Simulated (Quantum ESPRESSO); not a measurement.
# Osmium (P6_3/mmc): phonons by level of theory, part 2 of 6

Aim: how far do the phonons of Osmium (P6_3/mmc) hang on the functional and the potentials?

Quantum ESPRESSO 7.5; DFT LDA, scalar-relativistic, plane waves, JTH PAW pseudopotentials.

So far. Step 5 (Linear response at Γ): The acoustic modes at Γ come out as far as 0.6 cm⁻¹ from zero, where they should vanish, a small numerical error.

## 6. Modes with the sum rule

A rigid shift of the crystal must cost nothing, but grids and finite bases break this; the acoustic sum rule is imposed before the matrix is diagonalised again.

dynmat.in

```
&INPUT
  fildyn = 'g.dyn'
  asr    = 'crystal'
  fileig = 'dynmat.eig'
/
```

Command:

```bash
$ dynmat.x -in dynmat.in > dynmat.out
```

Output:

```text
[banner, memory and clock lines left out]
Program DYNMAT v.7.5

     Reading Dynamical Matrix from file g.dyn
     ...Force constants read
     ...epsilon and Z* not read (not found on file)
     Acoustic Sum Rule: || Z*(ASR) - Z*(orig)|| =    0.000000E+00
     Acoustic Sum Rule: ||dyn(ASR) - dyn(orig)||=    9.249670E-06
     A direction for q was not specified:TO-LO splitting will be absent

     Polarizability (A^3 units)
     multiply by 1.000000 for Clausius-Mossotti correction
         0.000000    0.000000    0.000000
         0.000000    0.000000    0.000000
         0.000000    0.000000    0.000000

     IR activities are in (D/A)^2/amu units

# mode   [cm-1]    [THz]      IR
    1     -0.00   -0.0000    0.0000
    2     -0.00   -0.0000    0.0000
    3      0.00    0.0000    0.0000
    4    168.90    5.0634    0.0000
    5    168.90    5.0634    0.0000
    6    230.17    6.9002    0.0000
```

Elapsed: 0.68 s, on 1 thread of Intel Xeon 6975P-C (Granite Rapids), shared host.

Unit eigenvectors of the mass-weighted matrix after the sum rule; no LO-TO term. Modes at Γ:

```csv
mode,frequency (cm⁻¹),symmetry
1,0.0,acoustic
2,0.0,acoustic
3,0.0,acoustic
4,168.9,E2g
5,168.9,E2g
6,230.2,B1g
```

Displacements in mode 5 (168.9 cm⁻¹), the largest set to 1:
```
Os1  0.00  1.00  0.00
Os2  0.00 -1.00  0.00
```

Displacements in mode 6 (230.2 cm⁻¹), the largest set to 1:
```
Os1  0.00  0.00  1.00
Os2  0.00  0.00 -1.00
```

The rule moves no optical mode by more than 0.1 cm⁻¹.

## 7. Relaxing the cell and atoms, PBEsol, PseudoDojo NC

Each level has its own equilibrium cell, and frequencies belong to that cell.

The potential files change with the level, under the same file names as before.

This step: DFT PBEsol, scalar-relativistic, plane waves, PseudoDojo norm-conserving pseudopotentials (Quantum ESPRESSO 7.5).

relax.in

```
&CONTROL
  calculation   = 'vc-relax'
  prefix        = 'x'
  outdir        = './tmp'
  pseudo_dir    = './pseudo'
  tprnfor       = .true.
  tstress       = .true.
  forc_conv_thr = 2.0d-05
  etot_conv_thr = 1.0d-07
  nstep         = 40
/
&SYSTEM
  ibrav       = 4
  celldm(1)   = 5.13206164
  celldm(3)   = 1.58020856
  nat         = 2
  ntyp        = 1
  ecutwfc     = 89
  occupations = 'smearing'
  smearing    = 'mv'
  degauss     = 0.02
/
&ELECTRONS
  conv_thr         = 1.0d-11
  mixing_beta      = 0.7
  electron_maxstep = 100
/
&IONS
/
&CELL
  press_conv_thr = 0.2
/
ATOMIC_SPECIES
 Os    190.2300  Os.upf
ATOMIC_POSITIONS crystal
 Os     0.333333333   0.666666667   0.250000000
 Os     0.666666667   0.333333333   0.750000000
K_POINTS automatic
 15 15 8 0 0 0
```

Command:

```bash
$ OMP_NUM_THREADS=1 mpirun -n 8 pw.x -nk 8 -in relax.in > relax.out
```

Output:

```text
[banners, grids, parts of the stress and lines that vanish by symmetry left out]
[banner, memory and clock lines left out]
Program PWSCF v.7.5

[...]
kinetic-energy cutoff     =      89.0000  Ry
     charge density cutoff     =     356.0000  Ry
     scf convergence threshold =      1.0E-11
[...]
energy convergence thresh.=      1.0E-07
     force convergence thresh. =      2.0E-05
     press convergence thresh. =      2.0E-01
     Exchange-correlation= PBESOL
                           (   1   4  10   8   0   0   0)
[...]
24 Sym. Ops., with inversion, found (12 have fractional translation)
[...]
number of k points=   135  Marzari-Vanderbilt smearing, width (Ry)=  0.0200
[...]
End of self-consistent calculation
[...]
the Fermi energy is    26.7193 ev
!    total energy              =    -404.65860112 Ry
[...]
charge density cutoff     =     356.0000  Ry
     scf convergence threshold =      1.0E-13
[...]
press convergence thresh. =      2.0E-01
     Exchange-correlation= PBESOL
                           (   1   4  10   8   0   0   0)
[...]
24 Sym. Ops., with inversion, found (12 have fractional translation)
[...]
number of k points=   135  Marzari-Vanderbilt smearing, width (Ry)=  0.0200
[...]
End of self-consistent calculation
[...]
the Fermi energy is    26.3308 ev
!    total energy              =    -404.65902248 Ry
[...]
convergence has been achieved in   9 iterations
[...]
atom    1 type  1   force =    -0.00000000    0.00000000   -0.00000000
     atom    2 type  1   force =     0.00000000   -0.00000000    0.00000000
     Total force =     0.000000     Total SCF correction =     0.000000
[...]
total   stress  (Ry/bohr**3)                   (kbar)     P=        0.03
[...]
XML data file, charge density, pseudopotentials, collected wavefunctions
```

Elapsed: 34 s, on 8 MPI ranks.

Step by step:

```csv
step,energy less that of the first step (eV),largest force (eV/Å),pressure (GPa),volume (Å³)
1,0.0000,0.0000,5.47,27.41
2,0.0033,0.0000,-6.50,28.18
3,-0.0057,0.0000,-0.06,27.75
4,-0.0057,0.0000,0.00,27.75
5,-0.0057,0.0000,0.00,27.75
6,-0.0057,0.0000,0.00,27.75
```

```csv
"conventional cell, symmetrised",before,after,change
a (Å),2.716,2.727,+0.4 %
b (Å),2.716,2.727,+0.4 %
c (Å),4.291,4.309,+0.4 %
volume (Å³/atom),13.71,13.87,+1.2 %
```

The relaxed structure:

```
Os
1.0
     2.72680    0.00000    0.00000
    -1.36340    2.36148    0.00000
     0.00000    0.00000    4.30917
Os
2
Direct
  0.33333 0.66667 0.25000
  0.66667 0.33333 0.75000
```

This step gave:

```
volume per atom : 13.87 Å³
pressure        : 0.003000 GPa
```

The volume changes by +1.2 % from the cell with which this run began.

## 8. Self-consistent run for the response, PBEsol, PseudoDojo NC

scf.in

```
&CONTROL
  calculation = 'scf'
  prefix      = 'x'
  outdir      = './tmp'
  pseudo_dir  = './pseudo'
  tprnfor     = .true.
  tstress     = .true.
/
&SYSTEM
  ibrav       = 4
  celldm(1)   = 5.15291297
  celldm(3)   = 1.58030161
  nat         = 2
  ntyp        = 1
  ecutwfc     = 74.0
  occupations = 'smearing'
  smearing    = 'mv'
  degauss     = 0.02
/
&ELECTRONS
  conv_thr         = 1.0d-12
  mixing_beta      = 0.7
  electron_maxstep = 100
/
ATOMIC_SPECIES
 Os    190.2300  Os.upf
ATOMIC_POSITIONS crystal
 Os     0.333333333   0.666666667   0.250000000
 Os     0.666666667   0.333333333   0.750000000
K_POINTS automatic
 15 15 8 0 0 0
```

Command:

```bash
$ OMP_NUM_THREADS=1 mpirun -n 8 pw.x -nk 8 -in scf.in > scf.out
```

Output:

```text
[banners, grids, parts of the stress and lines that vanish by symmetry left out]
[banner, memory and clock lines left out]
Program PWSCF v.7.5

[...]
kinetic-energy cutoff     =      74.0000  Ry
     charge density cutoff     =     296.0000  Ry
     scf convergence threshold =      1.0E-12
[...]
Exchange-correlation= PBESOL
                           (   1   4  10   8   0   0   0)
[...]
24 Sym. Ops., with inversion, found (12 have fractional translation)
[...]
number of k points=   135  Marzari-Vanderbilt smearing, width (Ry)=  0.0200
[...]
End of self-consistent calculation
[...]
the Fermi energy is    26.3308 ev
!    total energy              =    -404.65895662 Ry
[...]
convergence has been achieved in   9 iterations
[...]
atom    1 type  1   force =     0.00000000    0.00000000    0.00000000
     atom    2 type  1   force =     0.00000000    0.00000000    0.00000000
     Total force =     0.000000     Total SCF correction =     0.000000
[...]
total   stress  (Ry/bohr**3)                   (kbar)     P=        0.08
[...]
XML data file, charge density, pseudopotentials, collected wavefunctions
```

Wall time 7.3 s (8 MPI ranks); 57 s of CPU time.

Read from the output:

```
pressure : 0.008 GPa
```

## 9. Linear response at Γ, PBEsol, PseudoDojo NC

It starts from a fresh copy of the ground state of step 8.

ph.in

```
phonons
&INPUTPH
  prefix       = 'x'
  outdir       = './tmp'
  fildyn       = 'g.dyn'
  tr2_ph       = 1.0d-18
  alpha_mix(1) = 0.4
  nmix_ph      = 8
/
0.000000000000 0.000000000000 0.000000000000
```

Command:

```bash
$ OMP_NUM_THREADS=1 mpirun -n 8 ph.x -nk 8 -in ph.in > ph.out
```

Output:

```text
[banners, grids, parts of the stress and lines that vanish by symmetry left out]
[banner, memory and clock lines left out]
Program PHONON v.7.5

[...]
Exchange-correlation= PBESOL
                           (   1   4  10   8   0   0   0)
[...]
kinetic-energy cut-off    =      74.0000  Ry
     charge density cut-off    =     296.0000  Ry
     convergence threshold     =      1.0E-18
[...]
Exchange-correlation= PBESOL
                           (   1   4  10   8   0   0   0)
[...]
q = (   0.0000000   0.0000000   0.0000000 )
     25 Sym.Ops. (with q -> -q+G )
     G cutoff =  199.0846  (  16107 G-vectors)     FFT grid: ( 30, 30, 48)
     number of k points=   135  Marzari-Vanderbilt smearing, width (Ry)=  0.0200
[...]
Mode symmetry, D_6h(6/mmm) point group:
[...]
Representation #   1 mode #   1
[...]
End of self-consistent calculation
     Convergence has been achieved
     Representation #   2 modes #   2   3
[...]
End of self-consistent calculation
     Convergence has been achieved
     Representation #   3 mode #   4
[...]
End of self-consistent calculation
     Convergence has been achieved
     Representation #   4 modes #   5   6
[...]
End of self-consistent calculation
     Convergence has been achieved
[...]
q = (    0.000000000   0.000000000   0.000000000 )
[...]
freq (    1) =      -0.140746 [THz] =      -4.694768 [cm-1]
     freq (    2) =      -0.138706 [THz] =      -4.626725 [cm-1]
     freq (    3) =      -0.138706 [THz] =      -4.626725 [cm-1]
     freq (    4) =       5.049980 [THz] =     168.449186 [cm-1]
     freq (    5) =       5.049980 [THz] =     168.449186 [cm-1]
     freq (    6) =       6.782873 [THz] =     226.252291 [cm-1]
[...]
Mode symmetry, D_6h(6/mmm) point group:
     freq (   1-   1) =         -4.7  [cm-1]   --> A_2u            I
     freq (   2-   3) =         -4.6  [cm-1]   --> E_1u            I
     freq (   4-   5) =        168.4  [cm-1]   --> E_2g            R
     freq (   6-   6) =        226.3  [cm-1]   --> B_1g
```

It took 94 s on 8 MPI ranks.

This step gave:

```yaml
largest_acoustic_frequency_at_the_zone_centre_before_the_sum_rule: -4.69 cm⁻¹
highest_optical_zone_centre_mode_no_lo_to_term: 226.2 cm⁻¹
lowest_optical_zone_centre_mode: 168.4 cm⁻¹
```

The acoustic modes at Γ come out as far as 4.7 cm⁻¹ from zero, where they should vanish, a small numerical error.

## 10. Modes with the sum rule, PBEsol, PseudoDojo NC

dynmat.in is that of step 6.

Command:

```bash
$ dynmat.x -in dynmat.in > dynmat.out
```

Output:

```text
[banner, memory and clock lines left out]
Program DYNMAT v.7.5

     Reading Dynamical Matrix from file g.dyn
     ...Force constants read
     ...epsilon and Z* not read (not found on file)
     Acoustic Sum Rule: || Z*(ASR) - Z*(orig)|| =    0.000000E+00
     Acoustic Sum Rule: ||dyn(ASR) - dyn(orig)||=    5.391581E-04
     A direction for q was not specified:TO-LO splitting will be absent

     Polarizability (A^3 units)
     multiply by 1.000000 for Clausius-Mossotti correction
         0.000000    0.000000    0.000000
         0.000000    0.000000    0.000000
         0.000000    0.000000    0.000000

     IR activities are in (D/A)^2/amu units

# mode   [cm-1]    [THz]      IR
    1     -0.00   -0.0000    0.0000
    2      0.00    0.0000    0.0000
    3      0.00    0.0000    0.0000
    4    168.45    5.0500    0.0000
    5    168.45    5.0500    0.0000
    6    226.25    6.7829    0.0000
```

Wall time 0.64 s (1 thread).

Unit eigenvectors of the mass-weighted matrix after the sum rule; no LO-TO term. Modes at Γ:

```csv
mode,frequency (cm⁻¹),symmetry
1,0.0,acoustic
2,0.0,acoustic
3,0.0,acoustic
4,168.4,E2g
5,168.4,E2g
6,226.2,B1g
```

With PBEsol and PseudoDojo NC the highest optical mode lies at 226 cm⁻¹, -1.7 % from the first level, in a cell 1.2 % larger.

## 11. Check by a frozen phonon, PBEsol, PseudoDojo NC

The atoms are moved along one mode, by 0.015 Å at most in any Cartesian component, and the restoring forces give its frequency without the response code: a check of the response kernel of this functional.

frozen.in

```
&CONTROL
  calculation = 'scf'
  prefix      = 'x'
  outdir      = './tmp'
  pseudo_dir  = './pseudo'
  tprnfor     = .true.
/
&SYSTEM
  ibrav       = 4
  celldm(1)   = 5.15291297
  celldm(3)   = 1.58030161
  nat         = 2
  ntyp        = 1
  ecutwfc     = 74.0
  occupations = 'smearing'
  smearing    = 'mv'
  degauss     = 0.02
/
&ELECTRONS
  conv_thr         = 1.0d-11
  mixing_beta      = 0.7
  electron_maxstep = 100
/
ATOMIC_SPECIES
 Os    190.2300  Os.upf
ATOMIC_POSITIONS crystal
 Os     0.333333333   0.666666667   0.253480946
 Os     0.666666667   0.333333333   0.746519054
K_POINTS automatic
 15 15 8 0 0 0
```

Command:

```bash
$ OMP_NUM_THREADS=1 mpirun -n 8 pw.x -nk 8 -in frozen.in > frozen.out
```

Output:

```text
[banner, memory and clock lines left out]
Program PWSCF v.7.5

     G-vector sticks info

     bravais-lattice index     =            4
     lattice parameter (alat)  =       5.1529  a.u.
     unit-cell volume          =     187.2531 (a.u.)^3
     number of atoms/cell      =            2
     number of atomic types    =            1
     number of electrons       =        32.00
     number of Kohn-Sham states=           20
     kinetic-energy cutoff     =      74.0000  Ry
     charge density cutoff     =     296.0000  Ry
     scf convergence threshold =      1.0E-11
     mixing beta               =       0.7000
     number of iterations used =            8  plain     mixing
     Exchange-correlation= PBESOL
                           (   1   4  10   8   0   0   0)

     celldm(1)=   5.152913  celldm(2)=   0.000000  celldm(3)=   1.580302
     celldm(4)=   0.000000  celldm(5)=   0.000000  celldm(6)=   0.000000

     crystal axes: (cart. coord. in units of alat)
               a(1) = (   1.000000   0.000000   0.000000 )
               a(2) = (  -0.500000   0.866025   0.000000 )
               a(3) = (   0.000000   0.000000   1.580302 )

     reciprocal axes: (cart. coord. in units 2 pi/alat)
               b(1) = (  1.000000  0.577350 -0.000000 )
               b(2) = (  0.000000  1.154701  0.000000 )
               b(3) = (  0.000000 -0.000000  0.632791 )

     PseudoPot. # 1 for Os read from file:
     ./pseudo/Os.upf
     Pseudo is Norm-conserving + core correction, Zval = 16.0
     Using radial grid of 1328 points,  8 beta functions with:
                l(1) =   0
                l(2) =   0
                l(3) =   1
                l(4) =   1
                l(5) =   2
                l(6) =   2
                l(7) =   3
                l(8) =   3

     atomic species   valence    mass     pseudopotential
     Os               16.00   190.23000     Os( 1.00)

     12 Sym. Ops., with inversion, found

   Cartesian axes

     site n.     atom                  positions (alat units)
         1        Os     tau(   1) = (  -0.0000000   0.5773503   0.4005763  )
         2        Os     tau(   2) = (   0.5000000   0.2886751   1.1797253  )

     number of k points=   192  Marzari-Vanderbilt smearing, width (Ry)=  0.0200

     Number of k-points >= 100: set verbosity='high' to print them.

     Dense  grid:    16107 G-vectors     FFT dimensions: (  30,  30,  45)

     Initial potential from superposition of free atoms

     starting charge      31.9996, renormalised to      32.0000
     Starting wfcs are   20 randomized atomic wfcs

     per-process dynamical memory:    30.0 Mb

     Self-consistent Calculation

     iteration #  1     ecut=    74.00 Ry     beta= 0.70
     Davidson diagonalization with overlap
     ethr =  1.00E-02,  avg # of iterations =  3.0

     Threshold (ethr) on eigenvalues was too large:
     Diagonalizing with lowered threshold

     Davidson diagonalization with overlap
     ethr =  1.79E-04,  avg # of iterations =  2.3

     total energy              =    -404.64066484 Ry
     estimated scf accuracy    <       0.06581936 Ry

     iteration #  2     ecut=    74.00 Ry     beta= 0.70
     Davidson diagonalization with overlap
     ethr =  2.06E-04,  avg # of iterations =  2.1

     total energy              =    -404.65697183 Ry
     estimated scf accuracy    <       0.00645829 Ry

     iteration #  3     ecut=    74.00 Ry     beta= 0.70
     Davidson diagonalization with overlap
     ethr =  2.02E-05,  avg # of iterations =  2.1

     total energy              =    -404.65823736 Ry
     estimated scf accuracy    <       0.00035737 Ry

     iteration #  4     ecut=    74.00 Ry     beta= 0.70
     Davidson diagonalization with overlap
     ethr =  1.12E-06,  avg # of iterations =  2.2

     total energy              =    -404.65832768 Ry
     estimated scf accuracy    <       0.00020991 Ry

     iteration #  5     ecut=    74.00 Ry     beta= 0.70
     Davidson diagonalization with overlap
     ethr =  6.56E-07,  avg # of iterations =  2.0

     total energy              =    -404.65836308 Ry
     estimated scf accuracy    <       0.00000101 Ry

     iteration #  6     ecut=    74.00 Ry     beta= 0.70
     Davidson diagonalization with overlap
     ethr =  3.15E-09,  avg # of iterations =  2.7

     total energy              =    -404.65836350 Ry
     estimated scf accuracy    <       0.00000033 Ry

     iteration #  7     ecut=    74.00 Ry     beta= 0.70
     Davidson diagonalization with overlap
     ethr =  1.03E-09,  avg # of iterations =  2.0

     total energy              =    -404.65836355 Ry
     estimated scf accuracy    <          4.1E-09 Ry

     iteration #  8     ecut=    74.00 Ry     beta= 0.70
     Davidson diagonalization with overlap
     ethr =  1.27E-11,  avg # of iterations =  2.7

     total energy              =    -404.65836356 Ry
     estimated scf accuracy    <          1.4E-09 Ry

     iteration #  9     ecut=    74.00 Ry     beta= 0.70
     Davidson diagonalization with overlap
     ethr =  4.47E-12,  avg # of iterations =  2.0

     total energy              =    -404.65836356 Ry
     estimated scf accuracy    <          5.2E-11 Ry

     iteration # 10     ecut=    74.00 Ry     beta= 0.70
     Davidson diagonalization with overlap
     ethr =  1.62E-13,  avg # of iterations =  2.1

     End of self-consistent calculation

     Number of k-points >= 100: set verbosity='high' to print the bands.

     the Fermi energy is    26.3326 ev

!    total energy              =    -404.65836356 Ry
     estimated scf accuracy    <          2.4E-13 Ry
     smearing contrib. (-TS)   =       0.00011126 Ry
     internal energy E=F+TS    =    -404.65847482 Ry

     The total energy is F=E-TS. E is the sum of the following terms:
     one-electron contribution =     -41.76455858 Ry
     hartree contribution      =      44.84417524 Ry
     xc contribution           =     -82.18333669 Ry
     ewald contribution        =    -325.55475479 Ry

     convergence has been achieved in  10 iterations

     Forces acting on atoms (cartesian axes, Ry/au):

     atom    1 type  1   force =     0.00000000    0.00000000   -0.02094464
     atom    2 type  1   force =     0.00000000    0.00000000    0.02094464

     Total force =     0.029620     Total SCF correction =     0.000004

     XML data file, charge density, pseudopotentials, collected wavefunctions
```

Elapsed: 10 s, on 8 MPI ranks.

Read from the output:

| Quantity | Value |
| --- | --- |
| frequency from the forces | 226.5 cm⁻¹ |
| frequency from linear response | 226.2 cm⁻¹ |

The forces give 226.5 cm⁻¹ against 226.2 cm⁻¹ from linear response after the sum rule.

## 12. A frozen mode, PBEsol, PseudoDojo NC

The atoms are moved along one mode, by 0.015 Å at most in any Cartesian component, and the restoring forces give its frequency without the response code: a check of the response kernel of this functional.

Edit frozen.in of step 11 so:

```diff
@@ -26,4 +26,4 @@
 ATOMIC_POSITIONS crystal
- Os     0.333333333   0.666666667   0.253480946
- Os     0.666666667   0.333333333   0.746519054
+ Os     0.338834279   0.666666667   0.250000000
+ Os     0.661165721   0.333333333   0.750000000
 K_POINTS automatic
```

Output:

```text
[banners, grids, parts of the stress and lines that vanish by symmetry left out]
[banner, memory and clock lines left out]
Program PWSCF v.7.5

[...]
kinetic-energy cutoff     =      74.0000  Ry
     charge density cutoff     =     296.0000  Ry
     scf convergence threshold =      1.0E-11
[...]
Exchange-correlation= PBESOL
                           (   1   4  10   8   0   0   0)
[...]
4 Sym. Ops., with inversion, found ( 2 have fractional translation)
[...]
number of k points=   565  Marzari-Vanderbilt smearing, width (Ry)=  0.0200
[...]
End of self-consistent calculation
[...]
the Fermi energy is    26.3305 ev
!    total energy              =    -404.65862808 Ry
[...]
convergence has been achieved in   8 iterations
[...]
atom    1 type  1   force =    -0.01159124   -0.00015012    0.00000000
     atom    2 type  1   force =     0.01159124    0.00015012    0.00000000
     Total force =     0.016394     Total SCF correction =     0.000001

     XML data file, charge density, pseudopotentials, collected wavefunctions
```

Wall time 23 s (8 MPI ranks).

Read from the output:

| Property | Result |
| --- | --- |
| frequency from the forces | 168.5 cm⁻¹ |
| frequency from linear response | 168.4 cm⁻¹ |

The forces give 168.5 cm⁻¹ against 168.4 cm⁻¹ from linear response after the sum rule.

(Continued in part 3 of 6.)

[Host names and launcher messages were left out of these logs when they were recorded.]

[Logs are printed without paths, hosts, clocks, repeated set-up lines and the standing remarks that a program may print on its own settings, such as how far it seeks lower states.]

[Hosts, paths, dates, database ids (printed as entryN), source tags and the programs' standing remarks are cut or masked in the printed files.]
